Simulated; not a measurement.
# Calculated records

**Os (P6_3/mmc): electron–phonon coupling and resistivity**

Symmetry: P6_3/mmc, No. 194, hexagonal system. Conventional cell: a = 2.752 Å, b = 2.752 Å, c = 4.353 Å, α = 90.00°, β = 90.00°, γ = 120.00°. Os has 12 Os at 2.69 to 2.75 Å nearest.

| Item | Value |
| --- | --- |
| method | DFT PBE, scalar-relativistic, plane waves, PAW |
| program | unnamed code |
| settings of one run | cutoff 420 eV, 12×12×6 k-mesh, Methfessel-Paxton occupations, smearing width 0.2 eV, 18×18×12 scattering mesh, 3×3×2 q-mesh |
| cost | 9 runs, 42 min in all on 4 threads of Arm Neoverse V2, shared host (the runs of this entry) |
| notes | No spin–orbit coupling, which matters for Os. By the run’s own test, which takes the component that moves most, the resistivity at 300 K moves by 8 % between its two finest scattering meshes, so it is not converged. In the run quoted no mode is imaginary at the wavevectors of the 3×3×2 mesh; wavevectors off that mesh are interpolated. Only scattering by harmonic phonons counts; impurities, grain boundaries and thermal expansion are left out. |
| run | PBE, q 3×3×2, k 12×12×6, scattering 18×18×12 |
| coupling constant λ | 0.433 |
| log mean phonon energy ħω_log | 19.2 meV |
| states at the Fermi level | 0.618 states/eV/spin/cell |
| resistivity at 300 K | 9.03, 9.03, 6.05 μΩ cm (xx, yy, zz) |
| Drude plasma energy | 7.85, 7.85, 9.19 eV (xx, yy, zz) |
| resistivity times mean free path | 6.48, 6.48, 4.45 × 10⁻¹⁶ Ω m² (xx, yy, zz) |
| Hall coefficient at 300 K | 13, 13, 9.6 (field along x, y, z) × 10⁻¹¹ m³/C |
| change between its two finest scattering meshes | λ 2 %, resistivity at 300 K 8 % |
| time of that run | 4.2 min |

On the last rung that gave a resistivity at the base settings (q 3×3×2, k 12×12×6, scattering 18×18×12), Os (P6_3/mmc) has λ = 0.43 and a phonon-limited resistivity of 8.04 μΩ cm at 300 K.

[Hosts, paths, dates, database ids (printed as entryN), source tags and the programs' standing remarks are cut or masked in the printed files.]
